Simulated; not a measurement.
# SrBi3 (Pm-3m): electron–phonon coupling and resistivity, part 2 of 4

The plan: relax SrBi3 (Pm-3m), check its phonons, and, if the lattice is stable, compute its Eliashberg function and ρ(T).

DFT PBEsol, scalar-relativistic, plane waves, PAW.

So far. Step 2 (Relaxation): The largest force is now zero by symmetry and the largest stress component 0.025 GPa, small enough for phonons. The relaxed cell has a = 4.984 Å (conventional setting).

### Step 3. Phonons by linear response: q 2×2×2, k 4×4×4

Before any scattering is computed, the phonons show whether the structure is a minimum.

Input file input.yaml:

```yaml
crystal:
  lattice:
    - [4.9836177646, 0.0, 0.0]
    - [0.0, 4.9836177646, 0.0]
    - [0.0, 0.0, 4.9836177646]
  atoms:
    - { symbol: Sr, position: [0.0, 0.0, 0.0] }
    - { symbol: Bi, position: [0.5, 0.5, 0.0] }
    - { symbol: Bi, position: [0.5, 0.0, 0.5] }
    - { symbol: Bi, position: [0.0, 0.5, 0.5] }
kpoints:
  mp_grid: { grid: [4, 4, 4] }
hamiltonian:
  xc: pbesol
scf:
  occupations: { method: methfessel_paxton, width: 0.2 }
output:
  eigenvalues: true
phonons:
  method: dfpt
  qmesh: [2, 2, 2]
  temperatures: { t_max: 1000, t_step: 50 }
  qpath:
    path:
      - [[0.0, 0.0, 0.0], [0.0, 0.5, 0.0], [0.5, 0.5, 0.0], [0.0, 0.0, 0.0], [0.5, 0.5, 0.5], [0.0, 0.5, 0.0]]
      - [[0.5, 0.5, 0.5], [0.5, 0.5, 0.0]]
    npoints: 10
```

Launch:

```console
> dft run input.yaml --threads 8 --pin off --max-ram 16384MiB --backend cpu --events-out ev --progress --plain --runs-dir out
```

Numbers of over 12 decimals in the logs are rounded to 6 here.

Output:

```text
[...]
Crystal: 4 atoms, lattice volume = 123.775 Å³
Basis set: ecut = 420 eV, 2469 PW (Γ), exchange–correlation on 72×72×72 points (8 copies of the dense FFT grid, shifted against one another)
Bands: 33, of which v1, the nominal top of the filled ones, is band 28 counted from 1 (27 counted from 0)
Symmetry: 48 space group operations
k-points: 10 of 64
[...]
SCF iter   1: F=—  HF=-40220.344812 eV  |F-HF|=—  |Δ(HF+E_count)|=         —  Δρ=2.17e-3  dr2=1.17e-2  ethr=1.77e-3  ⟨swp⟩=8.2  Hψ=1600  notcnv=0
[...]
SCF iter   8: F=-40220.340241 eV  HF=-40220.340241 eV  |F-HF|=2.91e-11  |Δ(HF+E_count)|=  2.55e-10  S|Δr|=    0.00e0  Δρ=3.81e-8  dr2=1.87e-12  ethr=1.00e-12  ⟨swp⟩=10.1  Hψ=2034  notcnv=0
SCF 1 converged in 8 iterations: F = -40220.340241 eV  dr2 = 1.87e-12
[...]
phonons: the bands overlap, so this run is a metal and interpolates without the dipole-dipole term. If the crystal is really an insulator or semiconductor, its LO-TO splitting is missing
NSCF: frozen V_eff on 10 k-points
[...]
DFPT response loops at q = (0, 0, 0) (fractional): preconditioner auto → Kerker (q_TF=auto, 2.383 Å⁻¹) (partly filled bands, converged f_vac=0.000); β = 1.00, the filter's whole step (`scf.mixing.beta` (0.50) is not read by the response loops under this deck's `scf.mixing.preconditioner`; to damp them name `kerker` or `kerker_dos`, under which they read `scf.mixing.beta`, and type it under 1.00, their step now; both keys bind the ground state too); Broyden in place of MSR1
[...]
SCF converged after 8 iterations
Stability not checked: this state was not tested for a lower state beside it, because cold or Methfessel-Paxton smearing, or corrected tetrahedra, fill the levels in a way that the test cannot read (fill_not_monotonic; see scf.lower_state_search)
Free energy (F): -40220.340241 eV
[...]
Internal energy: -40220.338625 eV  (E = F + TS)
E sigma→0 (E₀):  -40220.339837 eV
Entropy (-TS):   -0.001616 eV (-0.404 meV/atom)
Fermi energy:    11.138122 eV
[...]
--- Band table (eV; the first three rows and the last of 10) ---
  k-point 0: bands = [... 24 lower, 7.6684, 11.6068, 11.6068, 11.6068, 12.6317, 13.2231, 13.2231, 13.8879, ... 1 higher]
  k-point 1: bands = [... 24 lower, 8.2577, 10.1477, 10.7638, 10.7638, 12.1430, 13.4478, 13.4478, 13.8278, ... 1 higher]
  k-point 2: bands = [... 24 lower, 9.2458, 9.4002, 10.1387, 10.1387, 10.6143, 12.9464, 12.9464, 14.1119, ... 1 higher]
  k-point 9: bands = [... 24 lower, 7.3954, 7.3954, 12.5692, 14.6777, 14.6777, 14.6777, 14.7233, 14.7233, ... 1 higher]
--- Phonons (Γ-DFPT): 3 representative perturbations + reference (Σ response iterations 9) ---
  ASR residual: 6.817e-5 → 0.000e0 eV/Å²; symmetrization residual: 4.798e-6 eV/Å²
  ASR residual per site (eV/Å²): 6.82e-5 4.19e-5 4.19e-5 4.19e-5
  Γ frequencies (cm⁻¹): 0.00 0.00 0.00 62.85 62.85 62.85 69.34 69.34 69.34 118.53 118.53 118.53
--- Phonons (arbitrary-q DFPT): 4 irreducible q on the 2×2×2 mesh ---
  q = [0.0000, 0.0000, 0.0000] (star 1, of the zone-centre solve; hermiticity 2.62e-6, symmetrization 3.65e-12): -0.00 -0.00 0.00 62.85 62.85 62.85 69.34 69.34 69.34 118.53 118.53 118.53
  q = [0.0000, 0.0000, -0.5000] (star 3, 7 solved perturbations in 171 linear systems a pass and spin channel, the states on 27 of 64 k-point pairs; hermiticity 2.96e-6, symmetrization 4.21e-12): 40.18 40.18 52.41 53.15 53.15 70.82 70.82 73.95 77.68 91.29 111.74 111.74
[...]
sum rule: each row above includes the acoustic sum rule's correction from the zone centre's row sums; it moved no ω² by more than (0.46 cm⁻¹)²
  mesh force constants: q→R imaginary residual 2.14e-17; ASR residual 6.817e-5 → 0.000e0 eV/Å²; symmetrization residual 2.665e-15 eV/Å²
  interpolated dispersion: 62 rows × 12 modes
  density of states and harmonic sums: on the 14×14×14 q-mesh, interpolated from the force constants of a 2×2×2 supercell (no non-analytic term)
  largest difference from the sums on the solved wave vectors: F 1.19e-1 eV, S 1.51e-4 and C_V 3.22e-5 eV/K
  zero-point energy: 0.051968 eV/cell   skipped modes (ω ≤ 0): 3   left out of the sums: 9.11e-5 of the cell's modes: C_V's classical limit lies that fraction below 3 k_B per atom; for a crystal, a wire or a layer, F and S can be off by more, and a phonons.interpolated_qmesh denser along its periods is the remedy for the sampling
```

It took 32 s on 8 threads of Arm Neoverse V2, shared host; peak memory 0.9 GiB.

In the SCF lines HF is the Harris–Foulkes energy and dr2 the Hartree energy of the density residual, in eV; the loop may stop once dr2 is under the threshold and the program's other checks hold. Hψ counts applications of the Hamiltonian.

Numbers from this step:

- zero point energy: 0.05197 eV/cell
- share of imaginary modes in the plain interpolation between solved wavevectors: 0
- highest frequency, solved or plainly interpolated: 118.5 cm⁻¹
- Debye temperature (second moment): 140 K

Solved on the 2×2×2 mesh alone; all other wavevectors are interpolated. Phonon branches along the path, in cm⁻¹:

| point | branch 1 | branch 2 | branch 3 | branch 4 | branch 9 | branch 10 | branch 11 | branch 12 |
| --- | --- | --- | --- | --- | --- | --- | --- | --- |
| Γ | 0 | 0 | 0 | 63 | 69 | 118 | 118 | 118 |
| halfway | 25 | 25 | 38 | 60 | 74 | 108 | 115 | 115 |
| X | 40 | 40 | 52 | 53 | 78 | 91 | 112 | 112 |
| halfway | 26 | 47 | 51 | 54 | 78 | 102 | 108 | 115 |
| M | 22 | 47 | 47 | 56 | 82 | 89 | 118 | 118 |
| halfway | 18 | 34 | 50 | 58 | 76 | 108 | 109 | 115 |
| Γ | 0 | 0 | 0 | 63 | 69 | 118 | 118 | 118 |
| halfway | 30 | 30 | 50 | 50 | 80 | 101 | 115 | 115 |
| R | 31 | 31 | 42 | 42 | 89 | 117 | 117 | 117 |
| halfway | 30 | 41 | 48 | 48 | 80 | 107 | 112 | 114 |
| X | 40 | 40 | 52 | 53 | 78 | 91 | 112 | 112 |
| jump to R | 31 | 31 | 42 | 42 | 89 | 117 | 117 | 117 |
| halfway | 27 | 44 | 44 | 44 | 86 | 107 | 117 | 117 |
| M | 22 | 47 | 47 | 56 | 82 | 89 | 118 | 118 |

Lowest modes at the softest wavevector of the mesh. The modes at q = (0.500, 0.500, 0.000) (shares of kinetic energy by element, %):

| mode | frequency (cm⁻¹) | Sr % | Bi % |
| --- | --- | --- | --- |
| 1 | 22.0 | 0 | 100 |
| 2 | 47.1 | 26 | 74 |
| 3 | 47.1 | 26 | 74 |
| 4 | 56.2 | 0 | 100 |
| 5 | 62.4 | 0 | 100 |
| 6 | 62.4 | 0 | 100 |

Displacements in mode 1 (22.0 cm⁻¹), the largest set to 1, in the home cell:
```
Sr1  0.00  0.00  0.00
Bi2  0.00  0.00  0.00
Bi3  0.00  1.00  0.00
Bi4 -1.00  0.00  0.00
```

Displacements in mode 4 (56.2 cm⁻¹), the largest set to 1, in the home cell:
```
Sr1  0.00  0.00  0.00
Bi2  0.00  0.00 -1.00
Bi3  0.00  0.00  0.00
Bi4  0.00  0.00  0.00
```

Among the solved wavevectors the lowest mode, translations apart, is 22 cm⁻¹, so these are real on this k mesh.

### Step 4. Coupling and resistivity: q 2×2×2, k 4×4×4, scattering 8×8×8

A first run on coarse meshes.

Changes to input.yaml since step 3:

```diff
@@ -27 +27,6 @@
     npoints: 10
+  electrical_resistivity:
+    mesh: [8, 8, 8]
+    temperatures: [20.0, 50.0, 80.0, 100.0, 150.0, 200.0, 273.0, 300.0, 400.0, 500.0, 600.0, 800.0]
+  superconductivity: { mesh: [8, 8, 8], eliashberg_equations: false }
+  electron_occupations: "off"
```

Output:

```text
[...]
Crystal: 4 atoms, lattice volume = 123.775 Å³
Basis set: ecut = 420 eV, 2469 PW (Γ), exchange–correlation on 72×72×72 points (8 copies of the dense FFT grid, shifted against one another)
Bands: 33, of which v1, the nominal top of the filled ones, is band 28 counted from 1 (27 counted from 0)
Symmetry: 48 space group operations
k-points: 10 of 64
[...]
SCF iter   1: F=—  HF=-40220.344812 eV  |F-HF|=—  |Δ(HF+E_count)|=         —  Δρ=2.17e-3  dr2=1.17e-2  ethr=1.77e-3  ⟨swp⟩=8.2  Hψ=1600  notcnv=0
[...]
SCF iter   8: F=-40220.340241 eV  HF=-40220.340241 eV  |F-HF|=2.91e-11  |Δ(HF+E_count)|=  2.55e-10  S|Δr|=    0.00e0  Δρ=3.81e-8  dr2=1.87e-12  ethr=1.00e-12  ⟨swp⟩=10.1  Hψ=2034  notcnv=0
SCF 1 converged in 8 iterations: F = -40220.340241 eV  dr2 = 1.87e-12
[...]
SCF iter   1: F=—  HF=-40220.344812 eV  |F-HF|=—  |Δ(HF+E_count)|=         —  Δρ=2.17e-3  dr2=1.17e-2  ethr=1.77e-3  ⟨swp⟩=8.2  Hψ=1600  notcnv=0
[...]
SCF iter   8: F=-40220.340241 eV  HF=-40220.340241 eV  |F-HF|=2.18e-11  |Δ(HF+E_count)|=  2.11e-10  S|Δr|=    0.00e0  Δρ=3.82e-8  dr2=1.88e-12  ethr=1.00e-12  ⟨swp⟩=4.0  Hψ=996  notcnv=0
SCF 2 converged in 8 iterations: F = -40220.340241 eV  dr2 = 1.88e-12
[...]
SCF converged after 8 iterations
[...]
Free energy (F): -40220.340241 eV
[...]
Internal energy: -40220.338625 eV  (E = F + TS)
E sigma→0 (E₀):  -40220.339837 eV
Entropy (-TS):   -0.001616 eV (-0.404 meV/atom)
Fermi energy:    11.138122 eV
[...]
--- Band table (eV; the first three rows and the last of 10) ---
  k-point 0: bands = [... 24 lower, 7.6684, 11.6068, 11.6068, 11.6068, 12.6317, 13.2231, 13.2231, 13.8879, ... 1 higher]
  k-point 1: bands = [... 24 lower, 8.2577, 10.1477, 10.7638, 10.7638, 12.1430, 13.4478, 13.4478, 13.8278, ... 1 higher]
  k-point 2: bands = [... 24 lower, 9.2458, 9.4002, 10.1387, 10.1387, 10.6143, 12.9464, 12.9464, 14.1119, ... 1 higher]
  k-point 9: bands = [... 24 lower, 7.3954, 7.3954, 12.5692, 14.6777, 14.6777, 14.6777, 14.7233, 14.7233, ... 1 higher]
[...]
ASR residual: 6.437e-5 → 0.000e0 eV/Å²; symmetrization residual: 5.594e-8 eV/Å²
  ASR residual per site (eV/Å²): 6.44e-5 3.33e-5 3.33e-5 3.33e-5
[...]
--- Phonons (arbitrary-q DFPT): 4 irreducible q on the 2×2×2 mesh ---
[...]
interpolated dispersion: 62 rows × 12 modes
[...]
--- Electrical resistivity: potentials and phonons of a 2×2×2 supercell ---
  scattering by harmonic phonons alone, with no dipole-dipole term; scattering by other electrons, impurities, surfaces and spin disorder is left out, and so is spin–orbit coupling
  the resistivity is that of a variational response, whose dependence on the energy is improved iteratively
  at the Fermi level of each mesh (of a tensor a third of its trace):
           mesh   spin    states/(eV spin)  plasma energy (eV)         λ      λ_tr    ħω_log (meV)
          8×8×8                     0.9773              6.4959    0.7469    0.7664           5.862
          4×4×4                     0.9759              5.7004    0.7378    0.7394           5.846
  resistivity on the deck's mesh, µΩ·cm:
     T (K)       trace/3  mesh converged            xx            yy            zz    lowest order   relaxation time
     20.00     4.7093e-1              no     4.7093e-1     4.7093e-1     4.7093e-1       5.8689e-1         4.6185e-1
     50.00      2.8010e0              no      2.8010e0      2.8010e0      2.8010e0        2.9609e0          2.6768e0
     80.00      5.1674e0              no      5.1674e0      5.1674e0      5.1674e0        5.3526e0          4.9352e0
    100.00      6.6809e0              no      6.6809e0      6.6809e0      6.6809e0        6.8975e0          6.3812e0
    150.00      1.0357e1              no      1.0357e1      1.0357e1      1.0357e1        1.0668e1          9.8932e0
    200.00      1.3961e1              no      1.3961e1      1.3961e1      1.3961e1        1.4372e1          1.3336e1
    273.00      1.9170e1              no      1.9170e1      1.9170e1      1.9170e1        1.9727e1          1.8309e1
    300.00      2.1089e1              no      2.1089e1      2.1089e1      2.1089e1        2.1700e1          2.0141e1
    400.00      2.8200e1              no      2.8200e1      2.8200e1      2.8200e1        2.9015e1          2.6929e1
    500.00      3.5354e1              no      3.5354e1      3.5354e1      3.5354e1        3.6383e1          3.3759e1
    600.00      4.2593e1              no      4.2593e1      4.2593e1      4.2593e1        4.3852e1          4.0670e1
    800.00      5.7380e1              no      5.7380e1      5.7380e1      5.7380e1        5.9154e1          5.4797e1
  mean free path at 20 K (of a tensor a third of its trace): 328 nm by what each carries, 264 by the Fermi surface alone
  Hall coefficient in a weak field at 20 K (a third of the trace): 2.580e-10 m³/C (how far it moves between the two finest meshes is not known); by each state's relaxation time: 2.399e-10 m³/C; by a constant relaxation time: 1.275e-10 m³/C
[...]
the resistivity times a path that all electrons share, by the Fermi surface of the deck's mesh alone (a third of the trace): 1.245e-15 Ω·m²
  not converged in the mesh (λ; λ_tr; the resistivity at 20 K by 19.18 %; the resistivity at 50 K by 20.64 %; the resistivity at 80 K by 21.46 %; the resistivity at 100 K by 21.79 %; the resistivity at 150 K by 22.38 %; the resistivity at 200 K by 22.93 %; the resistivity at 273 K by 23.71 %; the resistivity at 300 K by 23.97 %; the resistivity at 400 K by 24.71 %; the resistivity at 500 K by 25.07 %; the resistivity [...]
  vibrations of 8 cells: unjudged by the run; compare a larger repeat
  the changes of the potential over all sites missed a rigid shift's by 0.00 % (the site terms' by 0.05 %)
  between the force constants' wavevectors the phonons are obtained by Fourier interpolation alone: phonons.electron_occupations is off
--- Superconductivity: potentials and phonons of a 2×2×2 supercell ---
  pairing by harmonic phonons, in the closed forms alone; spin fluctuations are left out, and so is spin–orbit coupling
           mesh         λ    ħω_log (meV)  μ* declared at (meV)
          8×8×8    0.7469           5.862                7.326
          4×4×4    0.7378           5.846                7.274
  λ by the species' shares of the modes' patterns: Sr 0.1038, Bi 0.6431
  transition temperature on the deck's mesh (K), isotropic and anisotropic, restricted to the Fermi surface (FSR) and over the full bandwidth (FBW), and the last with the density of states resolved in a narrower window:
        μ*   McMillan   Allen–Dynes      iso. FSR      iso. FBW    aniso. FSR    aniso. FBW  narrow window
      0.08      3.169         3.320             -             -             -             -              -
      0.10      2.753         2.873             -             -             -             -              -
      0.12      2.358         2.451             -             -             -             -              -
      0.13      2.169         2.251             -             -             -             -              -
      0.14      1.986         2.058             -             -             -             -              -
      0.16      1.640         1.695             -             -             -             -              -
      0.20      1.039         1.069             -             -             -             -              -
  not judged without the Eliashberg equations: between neighbouring meshes, the two finest first, λ moves by 1.22 %
  vibrations of 8 cells: unjudged by the run; compare a larger repeat
[...]
```

Elapsed: 52 s, on 8 threads; peak memory 1.6 GiB.

This step gave:

```
resistivity at 300 K                 : 21.09 μΩ cm
coupling constant λ                  : 0.7469
density of states at the Fermi level : 0.9773 states/eV a spin and cell
log mean phonon energy ħω_log        : 5.862 meV
transport coupling constant λ_tr     : 0.7664, 0.7664, 0.7664 (xx, yy, zz)
Drude plasma energy                  : 6.496, 6.496, 6.496 eV (xx, yy, zz)
resistivity times mean free path     : 12.45, 12.45, 12.45 × 10⁻¹⁶ Ω m² (xx, yy, zz)
second-moment phonon energy ħω₂      : 7.326 meV
```

Some points of the scattering mesh along the symmetry lines, up to three branches each (those of largest λ), at most 39 rows; the frequencies are those of the scattering step, which can differ from the solved and plainly interpolated ones; single rows converge slowly. Mode couplings:

| q1 | q2 | q3 | branch | ħω (meV) | λ_q | half width (meV) |
| --- | --- | --- | --- | --- | --- | --- |
| 0.125 | 0.5 | 0 | 1 | 4.17 | 0.0854 | 0.00455 |
| 0.125 | 0.5 | 0 | 2 | 5.23 | 0.122 | 0.0103 |
| 0.125 | 0.5 | 0 | 7 | 8.69 | 0.0804 | 0.0186 |
| 0.25 | 0.25 | 0 | 1 | 2.18 | 0.199 | 0.0029 |
| 0.25 | 0.25 | 0 | 3 | 6.19 | 0.0963 | 0.0113 |
| 0.25 | 0.25 | 0 | 9 | 9.44 | 0.0778 | 0.0213 |
| 0.375 | 0.375 | 0.375 | 1 | 4.17 | 0.155 | 0.00826 |
| 0.375 | 0.375 | 0.375 | 2 | 4.17 | 0.155 | 0.00826 |
| 0.375 | 0.375 | 0.375 | 3 | 5.53 | 0.0862 | 0.00808 |
| 0 | 0.5 | 0 | 1 | 4.98 | 0.126 | 0.00957 |
| 0 | 0.5 | 0 | 2 | 4.98 | 0.126 | 0.00957 |
| 0 | 0.5 | 0 | 3 | 6.5 | 0.0781 | 0.0101 |
| 0.5 | 0.5 | 0 | 1 | 2.72 | 0.866 | 0.0197 |
| 0.5 | 0.5 | 0 | 4 | 6.96 | 0.0805 | 0.012 |
| 0.5 | 0.5 | 0 | 9 | 10.2 | 0.0811 | 0.0259 |

By its own test the run is not converged in the mesh. λ = 0.747 and 21.1 μΩ cm at 300 K. The run's own test puts 24 % between its two finest meshes on the component of the resistivity at 300 K that moves most, so it is not converged.

[end of part 2 of 4]

[Logs are printed without paths, hosts, clocks, repeated set-up lines and the standing remarks that a program may print on its own settings, such as how far it seeks lower states.]

[Hosts, paths, dates, database ids (printed as entryN), source tags and the programs' standing remarks are cut or masked in the printed files.]
